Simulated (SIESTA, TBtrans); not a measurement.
# Transport through 1,2-ethanedithiolate between adatoms on two Au(111) faces, 3 x 3 cell, first of a series, part 2 of 4

The experiment to be met: the medium class of break-junction conductances of alkanedithiols on gold decays with β = 0.94 ± 0.05 per methylene group (Charge transport in single Au|alkanedithiol|Au junctions (2008), arXiv 0802.2407). Aim: the trend of the conductance over a series that starts from 1,2-ethanedithiolate between adatoms on two Au(111) faces, 3 x 3 cell. The current runs along the third cell vector; the first and last atoms are layers of the leads.

SIESTA 5.4.2 and TBtrans 5.4.2; LDA, numerical atomic orbitals (DZP, SZP on the leads), PseudoDojo norm-conserving files converted to PSML; Green functions with half-infinite leads (the session's first sound run).

So far. Step 2 (One principal layer of the lead): SIESTA lists orbital radii in bohr. The longest on the lead's atoms, 6.06 bohr, is 3.21 Å, so two such orbitals overlap up to 6.41 Å; the nearest atoms of layers two apart are 9.78 Å apart. The projectors of the pseudopotentials let the Hamiltonian reach a little farther than the overlap.

## 3. The junction at zero bias, 82 atoms, case carbon atoms 2

This step: LDA, numerical atomic orbitals (DZP, SZP on the leads), PseudoDojo norm-conserving files converted to PSML; periodic run of the junction (SIESTA 5.4.2).

The junction runs as a periodic cell, and its Hamiltonian is saved for the transmission.

The input, DEV.fdf:

```
SystemLabel DEV
NumberOfAtoms 82
NumberOfSpecies 4
%block ChemicalSpeciesLabel
  1 79 Au
  2 16 S
  3 1 H
  4 6 C
%endblock ChemicalSpeciesLabel
LatticeConstant 1.0 Ang
%block LatticeVectors
  8.845906 0.000000 0.000000
  4.422953 7.660779 0.000000
  0.000000 0.000000 28.528695
%endblock LatticeVectors
AtomicCoordinatesFormat Ang
%block AtomicCoordinatesAndAtomicSpecies
  0.000000 0.000000 1.203775 1
  1.474318 2.553593 1.203775 1
  2.948635 5.107186 1.203775 1
  2.948635 0.000000 1.203775 1
  4.422953 2.553593 1.203775 1
  5.897271 5.107186 1.203775 1
  5.897271 0.000000 1.203775 1
  7.371588 2.553593 1.203775 1
  8.845906 5.107186 1.203775 1
  1.474318 0.851198 3.611326 1
  2.948635 3.404791 3.611326 1
  4.422953 5.958384 3.611326 1
  4.422953 0.851198 3.611326 1
  5.897271 3.404791 3.611326 1
  7.371588 5.958384 3.611326 1
  7.371588 0.851198 3.611326 1
  8.845906 3.404791 3.611326 1
  10.320223 5.958384 3.611326 1
  2.948635 1.702395 6.018877 1
  4.422953 4.255988 6.018877 1
  5.897271 6.809581 6.018877 1
  5.897271 1.702395 6.018877 1
  7.371588 4.255988 6.018877 1
  8.845906 6.809581 6.018877 1
  8.845906 1.702395 6.018877 1
  10.320223 4.255988 6.018877 1
  11.794541 6.809581 6.018877 1
  4.422953 2.553593 8.185672 1
  3.084677 2.717365 10.110410 2
  5.756702 3.111556 11.321756 3
  4.256801 1.083949 11.414093 3
  3.867548 2.085161 11.626742 4
  4.978354 3.022019 12.086850 4
  4.589100 4.023231 12.299500 3
  3.089200 1.995625 12.391835 3
  5.761225 2.389814 13.603181 2
  4.422953 2.553593 15.527921 1
  1.474318 0.851198 17.694717 1
  2.948635 3.404791 17.694717 1
  4.422953 5.958384 17.694717 1
  4.422953 0.851198 17.694717 1
  5.897271 3.404791 17.694717 1
  7.371588 5.958384 17.694717 1
  7.371588 0.851198 17.694717 1
  8.845906 3.404791 17.694717 1
  10.320223 5.958384 17.694717 1
  2.948635 1.702395 20.102268 1
  4.422953 4.255988 20.102268 1
  5.897271 6.809581 20.102268 1
  5.897271 1.702395 20.102268 1
  7.371588 4.255988 20.102268 1
  8.845906 6.809581 20.102268 1
  8.845906 1.702395 20.102268 1
  10.320223 4.255988 20.102268 1
  11.794541 6.809581 20.102268 1
  0.000000 0.000000 22.509818 1
  1.474318 2.553593 22.509818 1
  2.948635 5.107186 22.509818 1
  2.948635 0.000000 22.509818 1
  4.422953 2.553593 22.509818 1
  5.897271 5.107186 22.509818 1
  5.897271 0.000000 22.509818 1
  7.371588 2.553593 22.509818 1
  8.845906 5.107186 22.509818 1
  1.474318 0.851198 24.917369 1
  2.948635 3.404791 24.917369 1
  4.422953 5.958384 24.917369 1
  4.422953 0.851198 24.917369 1
  5.897271 3.404791 24.917369 1
  7.371588 5.958384 24.917369 1
  7.371588 0.851198 24.917369 1
  8.845906 3.404791 24.917369 1
  10.320223 5.958384 24.917369 1
  2.948635 1.702395 27.324919 1
  4.422953 4.255988 27.324919 1
  5.897271 6.809581 27.324919 1
  5.897271 1.702395 27.324919 1
  7.371588 4.255988 27.324919 1
  8.845906 6.809581 27.324919 1
  8.845906 1.702395 27.324919 1
  10.320223 4.255988 27.324919 1
  11.794541 6.809581 27.324919 1
%endblock AtomicCoordinatesAndAtomicSpecies
XC.Functional LDA
XC.Authors PW92
PAO.BasisSize DZP
PAO.EnergyShift 0.01 Ry
PAO.SplitNorm 0.15
Mesh.Cutoff 300 Ry
ElectronicTemperature 300 K
Spin non-polarized
MaxSCFIterations 200
SCF.MustConverge true
SCF.DM.Tolerance 0.0001
SCF.H.Tolerance 0.001 eV
SCF.Mixer.Method Pulay
SCF.Mixer.Weight 0.05
SCF.Mixer.History 10
WriteMullikenPop 1
%block PAO.BasisSizes
  Au SZP
%endblock PAO.BasisSizes
%block kgrid.MonkhorstPack
  4 0 0 0.0
  0 4 0 0.0
  0 0 2 0.0
%endblock kgrid.MonkhorstPack
%block TS.Elecs
  Left
  Right
%endblock TS.Elecs
%block TS.Elec.Left
  HS ELEC.TSHS
  chemical-potential Left
  semi-inf-direction -A3
  electrode-position 1
  bulk false
  Eta 0.0001 eV
  Out-of-core true
  tbt.Out-of-core false
%endblock TS.Elec.Left
%block TS.Elec.Right
  HS ELEC.TSHS
  chemical-potential Right
  semi-inf-direction +A3
  electrode-position end -1
  bulk false
  Eta 0.0001 eV
  Out-of-core true
  tbt.Out-of-core false
%endblock TS.Elec.Right
%block TS.ChemPots
  Left
  Right
%endblock TS.ChemPots
%block TS.ChemPot.Left
  mu V/2
  contour.eq
    begin
      C-Left
      T-Left
    end
%endblock TS.ChemPot.Left
%block TS.Contour.C-Left
  part circle
  from -130.0 eV + V/2 to -10 kT + V/2
  points 40
  method g-legendre
%endblock TS.Contour.C-Left
%block TS.Contour.T-Left
  part tail
  from prev to inf
  points 10
  method g-fermi
%endblock TS.Contour.T-Left
%block TS.ChemPot.Right
  mu -V/2
  contour.eq
    begin
      C-Right
      T-Right
    end
%endblock TS.ChemPot.Right
%block TS.Contour.C-Right
  part circle
  from -130.0 eV - V/2 to -10 kT - V/2
  points 40
  method g-legendre
%endblock TS.Contour.C-Right
%block TS.Contour.T-Right
  part tail
  from prev to inf
  points 10
  method g-fermi
%endblock TS.Contour.T-Right
TS.Elecs.Neglect.Principal true
TS.Contours.Eq.Pole 2.5 eV
%block TS.Contours.nEq
  neq
%endblock TS.Contours.nEq
%block TS.Contour.nEq.neq
  part line
  from -|V|/2 - 5 kT to |V|/2 + 5 kT
  delta 0.02 eV
  method mid-rule
%endblock TS.Contour.nEq.neq
SaveElectrostaticPotential true
DM.UseSaveDM true
SolutionMethod diagon
TS.HS.Save true
```

Started as:

```bash
$ OMP_NUM_THREADS=1 mpirun -n 8 siesta DEV.fdf > s0.scf0.out
```

What it wrote:

```text
[set-up: chosen lines alone; mixer, timer, moment and ruler lines and repeats of a warning are left out throughout]
                           *  WELCOME TO SIESTA  *
reinit: Reading from file DEV.fdf
reinit: System Label: DEV
Semicore shell(s) with  8 electrons included in the valence for Au
# WARNING: This information might be incomplete!
siesta: System type = bulk
initatomlists: Number of atoms, orbitals, and projectors:     82  1034  1922
redata: Spin configuration                          = none
redata: Mesh Cutoff                                 =   300.0000 Ry
redata: Max. number of SCF Iter                     =      200
Total number of electrons:  1430.000000
siesta: k-grid: Number of k-points = 23
Attempting to read DM from file... Failed...
InitMesh: MESH = 80 x 80 x 300 = 1920000
InitMesh: Mesh cutoff (required, used) =   300.000   301.395 Ry
[...]
iscf     Eharris(eV)        E_KS(eV)     FreeEng(eV)     dDmax    Ef(eV) dHmax(eV)
   scf:    1  -296976.627396  -297587.540072  -297587.600386  1.665493  0.042339 55.898544
   scf:    2  -296139.171521  -297403.619639  -297403.715919  0.350490 -0.662210 57.186141
   scf:    3  -297550.031948  -297812.956809  -297813.031814  0.344748 -0.645177 26.250625
   scf:    4  -297943.046801  -297894.870191  -297894.963782  0.123928 -1.390659  9.167504
   scf:    5  -297255.647779  -297718.548794  -297718.605696  1.686423 -2.752952 61.796172
   scf:    6  -297586.317186  -297654.436542  -297654.475385  0.084280 -2.832163 69.327805
   scf:    7  -298006.304757  -297953.852158  -297953.933924  1.317340 -2.688128  7.434239
   scf:    8  -297936.748892  -297951.695287  -297951.777715  0.311710 -2.633330  8.987316
   scf:    9  -297944.849479  -297948.561032  -297948.641619  0.035036 -2.518173 12.457014
   scf:   10  -297938.481062  -297943.972458  -297944.048774  0.057355 -2.370747 16.286141
   scf:   11  -297953.668055  -297949.737512  -297949.803350  0.030631 -2.563150 13.264813
   scf:   12  -297950.157025  -297950.061970  -297950.129440  0.014837 -2.567209 12.867305
   scf:   13  -297957.631519  -297954.155014  -297954.221164  0.044375 -2.670710  9.303621
   scf:   14  -297958.024900  -297956.230428  -297956.296696  0.014834 -2.719533  7.134594
   scf:   15  -297958.754596  -297957.592239  -297957.658747  0.015955 -2.767188  5.074884
   scf:   16  -297959.643973  -297959.049965  -297959.117330  0.079257 -2.804880  1.183554
   scf:   17  -297959.163045  -297959.141697  -297959.208805  0.032141 -2.820738  0.214410
   scf:   18  -297956.942513  -297958.426269  -297958.492627  0.121890 -2.823371  3.395535
   scf:   19  -297958.164719  -297959.015807  -297959.082978  0.158282 -2.814407  1.499764
   scf:   20  -297959.187202  -297959.151472  -297959.218564  0.040346 -2.822159  0.194955
   scf:   21  -297959.134670  -297959.149353  -297959.216431  0.013883 -2.823447  0.270947
   scf:   22  -297959.149330  -297959.149359  -297959.216485  0.000308 -2.824120  0.277084
   scf:   23  -297959.141840  -297959.151907  -297959.219118  0.014344 -2.823052  0.185519
   scf:   24  -297959.140269  -297959.151059  -297959.218224  0.012847 -2.824748  0.225700
   scf:   25  -297959.155201  -297959.153698  -297959.220885  0.004675 -2.825241  0.086803
   scf:   26  -297959.153241  -297959.153994  -297959.221211  0.004421 -2.825055  0.046750
   scf:   27  -297959.154167  -297959.154105  -297959.221335  0.000636 -2.825332  0.019618
   scf:   28  -297959.153901  -297959.154074  -297959.221318  0.001326 -2.825835  0.029688
   scf:   29  -297959.154122  -297959.154122  -297959.221372  0.000927 -2.825795  0.001213
   scf:   30  -297959.154121  -297959.154122  -297959.221373  0.000068 -2.825948  0.001154
   scf:   31  -297959.154120  -297959.154121  -297959.221373  0.000066 -2.825971  0.000991
SCF Convergence by DM+H criterion
max |DM_out - DM_in|         :     0.0000659958
max |H_out - H_in|      (eV) :     0.0009908537
SCF cycle converged after 31 iterations
[...]
siesta: E_KS(eV) =          -297959.1541
[...]
Max    1.387504    constrained
[...]
siesta: Final energy (eV):
siesta:  Band Struct. =  -48421.436015
siesta:       Kinetic =   85634.415346
siesta:       Hartree =  589289.186136
siesta:         Edftu =       0.000000
siesta:       Eso     =       0.000000
siesta:    Ext. field =       0.000000
siesta:         Exch. =  -46760.941031
siesta:         Corr. =   -4045.947953
siesta:     Bulk bias =       0.000000
siesta:   Exch.-corr. =  -50806.888984
siesta:  Ion-electron =-1274872.596055
siesta:       Ion-ion =  352796.729435
siesta:       Ekinion =       0.000000
siesta: D3 dispersion =       0.000000
siesta:         Total = -297959.154121
siesta:         Fermi =      -2.825971
[...]
WARNING: BASIS_ENTHALPY and BASIS_HARRIS_ENTHALPY files are deprecated. They will be removed in future releases.
[...]
dhscf: Vacuum level (max, mean) =    2.087238    1.864306 eV
[...]
Job completed
Job completed
```

It took 18 min on 8 MPI ranks of Arm Neoverse N1, shared host; peak memory 2.1 GiB.

This step gave:

| Property | Result |
| --- | --- |
| free energy | -297959.2214 eV |
| Fermi energy | -2.826 eV |
| orbitals | 1034 |

This run is periodic; the leads' self-energies come in only at the next step. The largest force on an atom between the electrode layers is 1.6 eV/Å, so this geometry lies well off its minimum at this level.

## 4. T(E) at 0 V, 82 atoms, case carbon atoms 2

This step: LDA, numerical atomic orbitals (DZP, SZP on the leads), PseudoDojo norm-conserving files converted to PSML; Hamiltonian of the periodic cell between leads' self-energies (TBtrans 5.4.2).

T(E) comes from the Green function of the saved Hamiltonian with both leads attached, energy by energy.

The input, TBT.fdf:

```
TS.Voltage 0 eV
TBT.HS DEV.TSHS
%block TBT.k
  4 0 0 0.0
  0 4 0 0.0
  0 0 1 0.0
%endblock TBT.k
%block TBT.Contour.line
  from -1.02 eV to 1.02 eV
  delta 0.04 eV
  method mid-rule
%endblock TBT.Contour.line
TBT.T.Bulk true
TBT.DOS.Gf true
TBT.T.Eig 3
TBT.Elecs.Eta 0.0001 eV
%include DEV.fdf
```

Started as:

```bash
$ OMP_NUM_THREADS=1 mpirun -n 8 tbtrans TBT.fdf > s0.tbt0.out
```

What it wrote:

```text
[set-up: chosen lines alone; mixer, timer, moment and ruler lines and repeats of a warning are left out throughout]
                           *  WELCOME TO TBtrans  *
reinit: Reading from file TBT.fdf
reinit: System Label: DEV
tbt: Number of transport k-points = 10
tbt: Electronic temperature (reference)             =  300.0000 K
tbt: No applied bias
tbt:           >> Electrodes <<
tbt: >> Left
tbt:   Chemical shift                               =    0.000000 eV
tbt:   Electronic temperature                       =  300.000000 K
tbt:   Electrode self-energy imaginary Eta          =  0.1000E-03 eV
tbt: >> Right
tbt:   Chemical shift                               =    0.000000 eV
tbt:   Electronic temperature                       =  300.000000 K
tbt:   Electrode self-energy imaginary Eta          =  0.1000E-03 eV
ts:              >> TBtrans contour <<
 Left principal cell is perfect!
 Right principal cell is perfect!
Region (28): [A]-device
  [ 28 -- 55 ]
  [ 1 -- 27 ]
  [ 28 -- 32 ]
  [ 56 -- 82 ]
  [ 38 -- 55 ]
Region (3): [TRI] device region
tbt: [memory] sum of electrode and sparse: 28.135 MB
tbt: Estimated file size of DEV.TBT.nc: 2.035 MB
[...]
Currents (ensure entire Fermi function window):
Left -> Right, V [V] / I [A]:  0.00000     V /  0.00000     A
Left -> Right, V [V] / P [W]:  0.00000     V /  0.00000     W
```

Run time: 8.3 min. Hardware: 8 MPI ranks; peak memory 0.79 GiB.

This step gave:

| Property | Result |
| --- | --- |
| transmission at the Fermi level | 0.05907 |
| open channels of the lead | 7.685 |
| conductance | 0.07776 G₀ |
| thermopower | 101.6 μV/K |

One spin. The transmission by energy, zero at the Fermi level:

energy (eV), transmission and a bar:
```
   -1.000      0.107 ###
   -0.960      0.106 ###
   -0.880      0.098 ###
   -0.840      0.093 ###
   -0.800      0.087 ###
   -0.720      0.079 ##
   -0.680      0.078 ##
   -0.640      0.081 ##
   -0.560      0.107 ###
   -0.520      0.144 ####
   -0.440      0.434 #############
   -0.400      0.764 #######################
   -0.360      0.948 #############################
   -0.280      0.927 ############################
   -0.240      0.992 ##############################
   -0.200      0.910 ###########################
   -0.120      0.347 ##########
   -0.080      0.191 ######
   -0.040      0.100 ###
    0.000      0.059 ##
    0.040      0.042 #
    0.080      0.032 #
    0.120      0.026 #
    0.200      0.021 #
    0.240      0.023 #
    0.280      0.028 #
    0.360      0.072 ##
    0.400      0.052 #
    0.440      0.018 
    0.520      0.007 
    0.560      0.006 
    0.640      0.005 
    0.680      0.005 
    0.720      0.005 
    0.800      0.004 
    0.840      0.004 
    0.880      0.004 
    0.960      0.004 
    1.000      0.004
```

At the mean Fermi level; k in fractions of b1, b2. Transmission by k:

```csv
k1,k2,weight,t
-0.25,-9.19e-18,0.125,0.06709
0,0,0.0625,0.06048
0.5,1.84e-17,0.0625,0.05702
-0.25,0.25,0.125,0.05648
0,0.25,0.125,0.06331
0.25,0.25,0.125,0.0703
0.5,0.25,0.125,0.05759
-0.25,0.5,0.125,0.0522
0,0.5,0.0625,0.04839
0.5,0.5,0.0625,0.04535
```

One spin. Open channels of the lead against energy, zero at the Fermi level:

```csv
energy (eV),open channels of the lead
-1.000,5.69
-0.920,5.69
-0.800,5.69
-0.720,5.69
-0.600,5.81
-0.520,5.81
-0.440,6.56
-0.320,7.31
-0.240,7.68
-0.160,7.68
-0.040,7.68
0.000,7.69
0.040,7.69
0.160,7.31
0.240,7.31
0.320,7.31
0.440,7.31
0.520,7.31
0.600,7.31
0.720,7.31
0.800,7.31
0.920,7.31
1.000,7.31
```

Table of eigenchannel transmission by energy, zero at the Fermi level:

```csv
energy (eV),channel 1,channel 2,channel 3
-1.000,0.0881,0.0183,9.8e-5
-0.920,0.0861,0.0167,1.2e-4
-0.800,0.0686,0.0184,1.7e-4
-0.720,0.0559,0.0228,2.2e-4
-0.600,0.0548,0.0340,3.4e-4
-0.520,0.114,0.0300,4.5e-4
-0.440,0.408,0.0259,6.3e-4
-0.320,0.912,0.0228,9.2e-4
-0.240,0.968,0.0236,0.00106
-0.160,0.595,0.0371,0.00110
-0.040,0.0819,0.0173,9.7e-4
0.000,0.0432,0.0149,9.0e-4
0.040,0.0274,0.0133,8.5e-4
0.160,0.0127,0.00880,7.0e-4
0.240,0.0160,0.00619,6.2e-4
0.320,0.0395,0.00437,5.4e-4
0.440,0.0151,0.00231,4.0e-4
0.520,0.00470,0.00167,2.7e-4
0.600,0.00383,0.00140,2.3e-4
0.720,0.00330,0.00123,2.3e-4
0.800,0.00306,0.00116,2.3e-4
0.920,0.00281,0.00109,2.3e-4
1.000,0.00272,0.00106,2.3e-4
```

The conductance is 0.0778 G0. That is a thermal mean; T at the Fermi level itself gives 0.0591 G0. The largest eigenchannels at the Fermi level pass 0.043, 0.015 and 9.0e-4 (means over the transverse mesh). The thermopower is positive, since T(E) falls through the Fermi level. By hand: With G0 = 2e²/h = 77.48 µS, G = 0.0778 × 77.48 µS = 6.02 µS, a resistance of 166 kΩ a cell. Mott's formula S = −(π²k²T/3e) d ln T/dE has the factor 7.33 µV/K × eV at 300 K; T(−0.05 eV) = 0.1229 and T(+0.05 eV) = 0.03916 give a slope of -11.4 per eV and S ≈ 83.8 µV/K, against 102 from the full integral.

The transmission at the Fermi level comes to 0.0591.

[end of part 2 of 4]

[Logs are printed without paths, hosts, clocks, repeated set-up lines and the standing remarks that a program may print on its own settings, such as how far it seeks lower states.]

[Hosts, paths, dates, database ids (printed as entryN), source tags and the programs' standing remarks are cut or masked in the printed files.]

[The hand estimate by Mott's formula is printed only where it lies within 25 % of the full integral.]
